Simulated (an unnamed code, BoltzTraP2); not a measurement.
## Strain and the band edges of VCl2O

What does a small strain do to the gap and valleys of VCl2O? The cell was relaxed beforehand at this level; its volume lies 18.6 % under that of the starting entry.

Calculated with the unnamed code; DFT LDA+U, scalar-relativistic, plane waves, PAW.

## 1. The structure

The structure is orthorhombic, space group Imm2 (No. 44). Conventional cell: a = 3.408 Å, b = 11.335 Å, c = 3.638 Å, α = 90.00°, β = 90.00°, γ = 90.00°. V has 2 O at 1.64 to 2.00 Å and 4 Cl at 2.36 Å nearest. Cl has 2 V at 2.36 Å nearest. Nearest to O lie 2 V at 1.64 to 2.00 Å. Farther neighbours and most contacts between anions are not listed.

## 2. Tighter thresholds

The runs that follow take small differences, which need a base closer to rest than an ordinary relaxation gives.

The input, input.yaml:

```yaml
crystal:
  lattice:
    - [-1.7040513557, 5.6674591268, 1.8190661957]
    - [1.7040513557, -5.6674591268, 1.8190661957]
    - [1.7040513557, 5.6674591268, -1.8190661957]
  atoms:
    - { symbol: V, position: [0.9344823302, 0.9344823302, 0.0], spin: 0.82 }
    - { symbol: Cl, position: [0.8562204979, 0.4985527437, 0.3576677541] }
    - { symbol: Cl, position: [0.1408849896, 0.4985527437, 0.6423322459] }
    - { symbol: O, position: [0.4837271824, 0.4837271824, 0.0], spin: -0.12 }
kpoints:
  mp_grid: { grid: [12, 12, 12] }
hamiltonian:
  xc: lda
  hubbard: { sites: [{ species: V, l: d, u_eff: 3.25 }] }
scf:
  occupations: { method: gaussian, width: 0.02 }
output:
  forces: true
  stress: true
  eigenvalues: true
  populations: true
  write_density: true
  write_potential: true
  elf: true
  volumetric_format: npy
magnetization:
  spin_polarized: true
relax:
  adjacent_minimum: "off"
  f_tol: 0.001
  max_steps: 60
  cell: { stress_tol: 0.01 }
```

On the command line:

```sh
$ dft run input.yaml --threads 2 --pin off --max-ram 5120MiB --backend cpu --events-out ev --progress --plain --runs-dir out
```

Numbers of over 12 decimals in the logs are rounded to 6 here.

What it wrote:

```text
[...]
- { symbol: Cl, position: [0.856108, 0.498537, 0.357571] }
    - { symbol: Cl, position: [0.140966, 0.498537, 0.642429] }
    - { symbol: O, position: [0.483694, 0.483694, 0] }
--- Löwdin populations: 4 sites ---
  site symbol       q [e]    m [muB]
     0      V     11.8386     1.1997
     1     Cl      7.2553    -0.0302
     2     Cl      7.2553    -0.0302
     3      O      6.5143    -0.1514
  spilling = 0.004135 (of n_electrons = 33.000000)
[key lines of the parts left out:]
SCF converged after 7 iterations
Magnetization: 1.0000 μB (17.0000 up, 16.0000 down)
Free energy (F): -5504.874514 eV
Fermi energy:    5.283298 eV
P = ⅓ Tr σ = -0.0014 GPa (-0.014 kbar)
```

Wall time 2.9 min (2 threads of Intel Xeon 6975P-C (Granite Rapids), shared host); peak memory 1.4 GiB; 5.6 min of CPU time.

Little changed from the start: no atom moved by 0.005 Å and no cell edge by 0.1 %.

This step gave:

- free energy: -5504.8745 eV
- magnetization: 1.0000 μB
- absolute magnetization: 1.397 μB
- site moments: 0.7425, -0.02138, -0.02138, -0.1105 μB
- pressure: -0.001419 GPa
- energy per atom: -1376.2186 eV
- volume per atom: 17.55 Å³
- gap by spin: 1.641, 2.630 eV
- VBM k: 0.3333, -0.3333, -0.4167
- CBM k: 0.25, -0.25, -0.25
- gap on the ground-state mesh: 1.641 eV
- direct gap on the ground-state mesh: 1.902 eV

## 3. Effective masses

Central differences along 13 directions give the curvature at each extremum. Two step lengths are used, which the caption names.

The input, input.yaml:

```yaml
crystal:
  lattice:
    - [-1.7043102143, 5.6629686708, 1.8187865877]
    - [1.7043102143, -5.6629686708, 1.8187865877]
    - [1.7043102143, 5.6629686708, -1.8187865877]
  atoms:
    - { symbol: V, position: [0.9345475495, 0.9345475495, 0.0], spin: 0.82 }
    - { symbol: Cl, position: [0.8561079855, 0.4985369398, 0.3575710456] }
    - { symbol: Cl, position: [0.1409658942, 0.4985369398, 0.6424289544] }
    - { symbol: O, position: [0.4836935709, 0.4836935709, 0.0], spin: -0.12 }
kpoints:
  mp_grid: { grid: [12, 12, 12] }
hamiltonian:
  xc: lda
  hubbard: { sites: [{ species: V, l: d, u_eff: 3.25 }] }
scf:
  occupations: { method: gaussian, width: 0.01 }
  n_extra_bands: 10
output:
  eigenvalues: true
  populations: true
  eigenstates:
    kpoints:
      - [0.244148752, -0.244148752, -0.244148752]
      - [0.241978757, -0.241978757, -0.241978757]
      - [0.251359067, -0.251359067, -0.236938436]
      - [0.246464503, -0.241833001, -0.246464503]
      - [0.247712797, -0.247712797, -0.23751587]
      - [0.23751587, -0.23751587, -0.247712797]
      - [0.244251817, -0.24097685, -0.244251817]
      - [0.24097685, -0.244251817, -0.24097685]
      [... 204 more points cut here ...]
magnetization:
  spin_polarized: true
checkpoint:
  read: start.run
  write: ck
  compress: false
  write_wavefunctions: false
  write_every: 100000
```

What it wrote:

```text
Warning: checkpoint.read: basis.fft_grid_basis: the saved state records [[1, 1, 0], [0, 1, 0], [0, 1, 1]]; without it this run's FFT boxes would lie on [[1, 1, 0], [0, 1, 1], [0, 0, 1]]; this run lays them on the saved basis, on which the saved density and orbitals are stored
[...]
Crystal: 4 atoms, lattice volume = 70.216 Å³
Basis set: ecut = 420 eV, 1377 PW (Γ), FFT grids on a1+a2, a2, a2+a3
[...]
k-point 279 ↓: bands = [... 13 lower, 3.5231, 3.6725, 3.7480, 7.0440, 7.2598, 7.4399, 8.7522, 8.9071, ... 6 higher]
Occupation matrices written to <dir>
--- Löwdin populations: 4 sites ---
  site symbol       q [e]    m [muB]
     0      V     11.8386     1.1997
     1     Cl      7.2553    -0.0302
     2     Cl      7.2553    -0.0302
     3      O      6.5143    -0.1514
  spilling = 0.004135 (of n_electrons = 33.000000)
[key lines of the parts left out:]
SCF converged after 2 iterations
Magnetization: 1.0000 μB (17.0000 up, 16.0000 down)
Free energy (F): -5504.874514 eV
Fermi energy:    5.283238 eV
```

The job ended after 30 s (2 threads; peak memory 1.3 GiB).

Numbers from this step:

```yaml
gap: 1.630 eV
least_direct_gap_at_the_extrema: 1.913 eV
```

Principal masses from central differences at 0.008 and 0.03 1/Å; none where several bands meet, where no mass tensor could be fitted or where the gap at the point is too small for a parabola. Band extrema:

```csv
band,point,k1,k2,k3,valleys in the zone,degeneracy,E - E_VBM (eV),direct gap there (eV),m1 (m_e),m2 (m_e),m3 (m_e),DOS mass of one valley (m_e),conductivity mass (m_e),non-parabolicity (1/eV)
conduction,"(0.24,-0.24,-0.24)",0.2441,-0.2441,-0.2441,2,1,1.63,2.071,0.44,1.36,29.4,2.6,0.987,-
conduction,X,-0.5,-0.5,-0.5,1,1,1.715,2.042,0.485,1.83,12.4,2.22,1.12,-
valence,"(-0.64,0.64,-0.36)",0.3632,-0.3632,-0.3631,2,1,0,1.939,1.01,2.34,2.55,1.82,1.66,-
valence,"(0.18,-0.18,0.18)",0.1759,-0.1759,0.1759,2,1,-0.1634,1.913,0.714,1.06,1.21,0.971,0.946,-
```

The refined gap is 1.630 eV, 12 meV under the value on the ground-state mesh, which misses an extremum.

## 4. Strained cell: uniform, +0.5 %

Uniform scaling of the cell gives the volume potentials and the stiffness against it.

The cell differs from the one that the last finished run ended in (a 6.187 → 6.218 Å, b 6.187 → 6.218 Å, c 6.187 → 6.218 Å).

The input, input.yaml:

```yaml
crystal:
  lattice:
    - [-1.7128317654, 5.6912835142, 1.8278805207]
    - [1.7128317654, -5.6912835142, 1.8278805207]
    - [1.7128317654, 5.6912835142, -1.8278805207]
  atoms:
    - { symbol: V, position: [0.9345475495, 0.9345475495, 0.0], spin: 0.82 }
    - { symbol: Cl, position: [0.8561079855, 0.4985369398, 0.3575710456] }
    - { symbol: Cl, position: [0.1409658942, 0.4985369398, 0.6424289544] }
    - { symbol: O, position: [0.4836935709, 0.4836935709, 0.0], spin: -0.12 }
kpoints:
  mp_grid: { grid: [8, 8, 8] }
hamiltonian:
  xc: lda
  hubbard: { sites: [{ species: V, l: d, u_eff: 3.25 }] }
scf:
  occupations: { method: gaussian, width: 0.01 }
  n_extra_bands: 7
output:
  forces: true
  stress: true
  eigenvalues: true
  populations: true
  eigenstates:
    kpoints:
      - [0.244148752, -0.244148752, -0.244148752]
      - [0.5, 0.5, 0.5]
      - [0.36314031, -0.36314031, -0.36315122]
  write_potential: true
  volumetric_format: npy
magnetization:
  spin_polarized: true
relax:
  adjacent_minimum: "off"
  f_tol: 0.002
  max_steps: 30
```

What it wrote:

```text
[...]
- { symbol: Cl, position: [0.857589, 0.498823, 0.358766] }
    - { symbol: Cl, position: [0.140057, 0.498823, 0.641234] }
    - { symbol: O, position: [0.484815, 0.484815, 0] }
--- Löwdin populations: 4 sites ---
  site symbol       q [e]    m [muB]
     0      V     11.8367     1.2037
     1     Cl      7.2584    -0.0309
     2     Cl      7.2584    -0.0309
     3      O      6.5106    -0.1541
  spilling = 0.004121 (of n_electrons = 33.000000)
[key lines of the parts left out:]
SCF converged after 5 iterations
Magnetization: 1.0000 μB (17.0000 up, 16.0000 down)
Free energy (F): -5504.872201 eV
Fermi energy:    5.110432 eV
P = ⅓ Tr σ = -0.6699 GPa (-6.699 kbar)
```

It took 77 s on 2 threads; peak memory 0.82 GiB; 2.5 min of CPU time.

The steps of the relaxation:

```csv
step,energy less that of the first step (eV),largest force component (eV/Å)
1,0.0000,0.2340
2,-0.0023,0.1780
3,-0.0028,0.0814
4,-0.0030,0.0033
5,-0.0030,0.0031
6,-0.0030,0.0023
7,-0.0030,0.0001
```

Forces are held to the 4 operations that the run works with; a distortion that breaks them can't arise in this run.

The atoms that moved most (Å):

```csv
atom,dx,dy,dz,length
Cl3,0.000,-0.014,0.001,0.014
Cl2,0.000,0.014,0.001,0.014
V1,0.000,0.000,-0.006,0.006
```

Final coordinates:

```xyz
4
Lattice="-1.7128 5.6913 1.8279 1.7128 -5.6913 1.8279 1.7128 5.6913 -1.8279" Properties=species:S:1:pos:R:3 pbc="T T T"
V     0.0000    0.0000    3.4103
Cl    0.0000    4.0837    1.8236
Cl    1.7128    1.6076   -0.0043
O     0.0000    0.0000    1.7724
```

From the run's Fermi level; bands 1 to 33 are filled; both spin channels merged, filled and empty levels each in order. Levels at the listed points:

```csv
k1,k2,k3,band 31 (eV),band 32 (eV),band 33 (eV),band 34 (eV),band 35 (eV),band 36 (eV)
0.2441,-0.2441,-0.2441,-1.292,-1.285,-1.264,0.8578,1.383,1.65
0.5,0.5,0.5,-1.619,-1.553,-1.133,0.9316,1.385,1.782
0.3631,-0.3631,-0.3632,-1.333,-1.309,-0.8533,1.144,1.223,1.863
```

The pressure is -0.67 GPa.

## 5. Strained cell: uniform, -0.5 %

The same strain reversed: the difference of the two runs gives the linear term.

The cell differs from the one that the last finished run ended in (a 6.218 → 6.156 Å, b 6.218 → 6.156 Å, c 6.218 → 6.156 Å).

input.yaml, as its differences from that of step 4:

```diff
@@ -2,5 +2,5 @@
   lattice:
-    - [-1.7128317654, 5.6912835142, 1.8278805207]
-    - [1.7128317654, -5.6912835142, 1.8278805207]
-    - [1.7128317654, 5.6912835142, -1.8278805207]
+    - [-1.6957886633, 5.6346538275, 1.8096926548]
+    - [1.6957886633, -5.6346538275, 1.8096926548]
+    - [1.6957886633, 5.6346538275, -1.8096926548]
   atoms:
```

What it wrote:

```text
[...]
Crystal: 4 atoms, lattice volume = 69.168 Å³
Basis set: ecut = 420 eV, 1349 PW (Γ), FFT grids on a1+a2, a2, a2+a3
Bands: 24, of which v1, the nominal top of the filled ones, is band 17 counted from 1 (16 counted from 0)
Symmetry: 4 space group operations
[...]
k-points: 95 of 512 (time reversal used)
[...]
- { symbol: Cl, position: [0.854561, 0.498183, 0.356378] }
    - { symbol: Cl, position: [0.141805, 0.498183, 0.643622] }
    - { symbol: O, position: [0.482630, 0.482630, 0] }
--- Löwdin populations: 4 sites ---
  site symbol       q [e]    m [muB]
     0      V     11.8408     1.1954
     1     Cl      7.2522    -0.0294
     2     Cl      7.2522    -0.0294
     3      O      6.5179    -0.1485
  spilling = 0.004150 (of n_electrons = 33.000000)
[key lines of the parts left out:]
SCF converged after 5 iterations
Magnetization: 1.0000 μB (17.0000 up, 16.0000 down)
Free energy (F): -5504.872093 eV
Fermi energy:    5.463444 eV
P = ⅓ Tr σ = 0.7474 GPa (7.474 kbar)
```

Wall time 77 s (2 threads); peak memory 0.78 GiB.

Relaxation path:

```csv
step,energy less that of the first step (eV),largest force component (eV/Å)
1,0.0000,0.2425
2,-0.0023,0.1800
3,-0.0029,0.0831
4,-0.0030,0.0062
5,-0.0030,0.0066
6,-0.0030,0.0031
7,-0.0030,0.0000
```

Forces are held to the 4 operations that the run works with; a distortion that breaks them can't arise in this run.

The atoms that moved most (Å):

```csv
atom,dx,dy,dz,length
Cl2,0.000,-0.013,-0.001,0.014
Cl3,0.000,0.013,-0.001,0.014
V1,0.000,0.000,0.006,0.006
```

The relaxed structure:

```xyz
4
Lattice="-1.6958 5.6347 1.8097 1.6958 -5.6347 1.8097 1.6958 5.6347 -1.8097" Properties=species:S:1:pos:R:3 pbc="T T T"
V     0.0000    0.0000    3.3889
Cl    0.0000    4.0161    1.8031
Cl    1.6958    1.6185   -0.0066
O     0.0000    0.0000    1.7468
```

From the run's Fermi level; bands 1 to 33 are filled; both spin channels merged, filled and empty levels each in order. Levels at the listed points:

```csv
k1,k2,k3,band 31 (eV),band 32 (eV),band 33 (eV),band 34 (eV),band 35 (eV),band 36 (eV)
0.2441,-0.2441,-0.2441,-1.264,-1.243,-1.22,0.7768,1.336,1.577
0.5,0.5,0.5,-1.606,-1.523,-1.147,0.874,1.392,1.736
0.3631,-0.3631,-0.3632,-1.3,-1.277,-0.7697,1.109,1.168,1.817
```

The pressure is 0.75 GPa.

## 6. Strained cell: along x, +0.5 %

A stretch along x gives the potentials and stresses for that axis.

input.yaml, as its differences from that of step 5:

```diff
@@ -2,5 +2,5 @@
   lattice:
-    - [-1.6957886633, 5.6346538275, 1.8096926548]
-    - [1.6957886633, -5.6346538275, 1.8096926548]
-    - [1.6957886633, 5.6346538275, -1.8096926548]
+    - [-1.7128317654, 5.6629686708, 1.8187865877]
+    - [1.7128317654, -5.6629686708, 1.8187865877]
+    - [1.7128317654, 5.6629686708, -1.8187865877]
   atoms:
```

What it wrote:

```text
[...]
Crystal: 4 atoms, lattice volume = 70.567 Å³
Basis set: ecut = 420 eV, 1385 PW (Γ), FFT grids on a1+a2, a2, a2+a3
Bands: 24, of which v1, the nominal top of the filled ones, is band 17 counted from 1 (16 counted from 0)
Symmetry: 4 space group operations
[...]
k-points: 95 of 512 (time reversal used)
[...]
- { symbol: Cl, position: [0.856299, 0.498318, 0.357981] }
    - { symbol: Cl, position: [0.140337, 0.498318, 0.642019] }
    - { symbol: O, position: [0.483882, 0.483882, 0] }
--- Löwdin populations: 4 sites ---
  site symbol       q [e]    m [muB]
     0      V     11.8360     1.2022
     1     Cl      7.2570    -0.0311
     2     Cl      7.2570    -0.0311
     3      O      6.5139    -0.1522
  spilling = 0.004123 (of n_electrons = 33.000000)
[key lines of the parts left out:]
SCF converged after 5 iterations
Magnetization: 1.0000 μB (17.0000 up, 16.0000 down)
Free energy (F): -5504.873889 eV
Fermi energy:    5.213632 eV
P = ⅓ Tr σ = -0.2521 GPa (-2.521 kbar)
```

It took 50 s on 2 threads; peak memory 0.81 GiB.

Hardly anything moved in the relaxation; the energy changed by under 0.2 meV an atom.

From the run's Fermi level; bands 1 to 33 are filled; both spin channels merged, filled and empty levels each in order. Levels at the listed points:

```csv
k1,k2,k3,band 31 (eV),band 32 (eV),band 33 (eV),band 34 (eV),band 35 (eV),band 36 (eV)
0.2441,-0.2441,-0.2441,-1.284,-1.256,-1.234,0.8217,1.365,1.621
0.5,0.5,0.5,-1.587,-1.519,-1.124,0.8971,1.381,1.755
0.3631,-0.3631,-0.3632,-1.298,-1.274,-0.8176,1.121,1.197,1.845
```

## 7. Strained cell: along x, -0.5 %

The same strain reversed: the difference of the two runs gives the linear term.

input.yaml, as its differences from that of step 6:

```diff
@@ -2,5 +2,5 @@
   lattice:
-    - [-1.7128317654, 5.6629686708, 1.8187865877]
-    - [1.7128317654, -5.6629686708, 1.8187865877]
-    - [1.7128317654, 5.6629686708, -1.8187865877]
+    - [-1.6957886633, 5.6629686708, 1.8187865877]
+    - [1.6957886633, -5.6629686708, 1.8187865877]
+    - [1.6957886633, 5.6629686708, -1.8187865877]
   atoms:
```

What it wrote:

```text
[...]
Crystal: 4 atoms, lattice volume = 69.865 Å³
Basis set: ecut = 420 eV, 1365 PW (Γ), FFT grids on a1+a2, a2, a2+a3
Bands: 24, of which v1, the nominal top of the filled ones, is band 17 counted from 1 (16 counted from 0)
Symmetry: 4 space group operations
[...]
k-points: 95 of 512 (time reversal used)
[...]
- { symbol: Cl, position: [0.855913, 0.498752, 0.357160] }
    - { symbol: Cl, position: [0.141592, 0.498752, 0.642840] }
    - { symbol: O, position: [0.483509, 0.483509, 0] }
--- Löwdin populations: 4 sites ---
  site symbol       q [e]    m [muB]
     0      V     11.8412     1.1972
     1     Cl      7.2536    -0.0292
     2     Cl      7.2536    -0.0292
     3      O      6.5147    -0.1507
  spilling = 0.004147 (of n_electrons = 33.000000)
[key lines of the parts left out:]
SCF converged after 5 iterations
Magnetization: 1.0000 μB (17.0000 up, 16.0000 down)
Free energy (F): -5504.873904 eV
Fermi energy:    5.356337 eV
P = ⅓ Tr σ = 0.2562 GPa (2.562 kbar)
```

Wall time 49 s (2 threads); peak memory 0.77 GiB.

Hardly anything moved in the relaxation; the energy changed by under 0.2 meV an atom.

From the run's Fermi level; bands 1 to 33 are filled; both spin channels merged, filled and empty levels each in order. Levels at the listed points:

```csv
k1,k2,k3,band 31 (eV),band 32 (eV),band 33 (eV),band 34 (eV),band 35 (eV),band 36 (eV)
0.2441,-0.2441,-0.2441,-1.293,-1.272,-1.226,0.8138,1.355,1.607
0.5,0.5,0.5,-1.637,-1.554,-1.154,0.909,1.396,1.763
0.3631,-0.3631,-0.3632,-1.335,-1.311,-0.8062,1.133,1.195,1.836
```

## 8. Strained cell: along y, +0.5 %

A stretch along y gives the potentials and stresses for that axis.

input.yaml, as its differences from that of step 7:

```diff
@@ -2,5 +2,5 @@
   lattice:
-    - [-1.6957886633, 5.6629686708, 1.8187865877]
-    - [1.6957886633, -5.6629686708, 1.8187865877]
-    - [1.6957886633, 5.6629686708, -1.8187865877]
+    - [-1.7043102143, 5.6912835142, 1.8187865877]
+    - [1.7043102143, -5.6912835142, 1.8187865877]
+    - [1.7043102143, 5.6912835142, -1.8187865877]
   atoms:
```

What it wrote:

```text
[...]
Crystal: 4 atoms, lattice volume = 70.567 Å³
Basis set: ecut = 420 eV, 1385 PW (Γ), FFT grids on a1+a2, a2, a2+a3
Bands: 24, of which v1, the nominal top of the filled ones, is band 17 counted from 1 (16 counted from 0)
Symmetry: 4 space group operations
[...]
k-points: 95 of 512 (time reversal used)
[...]
- { symbol: Cl, position: [0.856676, 0.498484, 0.358192] }
    - { symbol: Cl, position: [0.140292, 0.498484, 0.641808] }
    - { symbol: O, position: [0.483750, 0.483750, 0] }
--- Löwdin populations: 4 sites ---
  site symbol       q [e]    m [muB]
     0      V     11.8379     1.1999
     1     Cl      7.2558    -0.0302
     2     Cl      7.2558    -0.0302
     3      O      6.5141    -0.1516
  spilling = 0.004130 (of n_electrons = 33.000000)
[key lines of the parts left out:]
SCF converged after 5 iterations
Magnetization: 1.0000 μB (17.0000 up, 16.0000 down)
Free energy (F): -5504.874346 eV
Fermi energy:    5.220968 eV
P = ⅓ Tr σ = -0.0890 GPa (-0.890 kbar)
```

Run time: 43 s. Hardware: 2 threads; peak memory 0.8 GiB.

From the run's Fermi level; bands 1 to 33 are filled; both spin channels merged, filled and empty levels each in order. Levels at the listed points:

```csv
k1,k2,k3,band 31 (eV),band 32 (eV),band 33 (eV),band 34 (eV),band 35 (eV),band 36 (eV)
0.2441,-0.2441,-0.2441,-1.268,-1.254,-1.246,0.8183,1.36,1.615
0.5,0.5,0.5,-1.616,-1.524,-1.133,0.9049,1.387,1.761
0.3631,-0.3631,-0.3632,-1.318,-1.294,-0.8126,1.128,1.197,1.843
```

[end of part 1 of 2]

[Launcher and loader lines and one remark on files are left out of these logs.]

[Logs are printed without paths, hosts, clocks, repeated set-up lines and the standing remarks that a program may print on its own settings, such as how far it seeks lower states.]

[Hosts, paths, dates, database ids (printed as entryN), source tags and the programs' standing remarks are cut or masked in the printed files.]
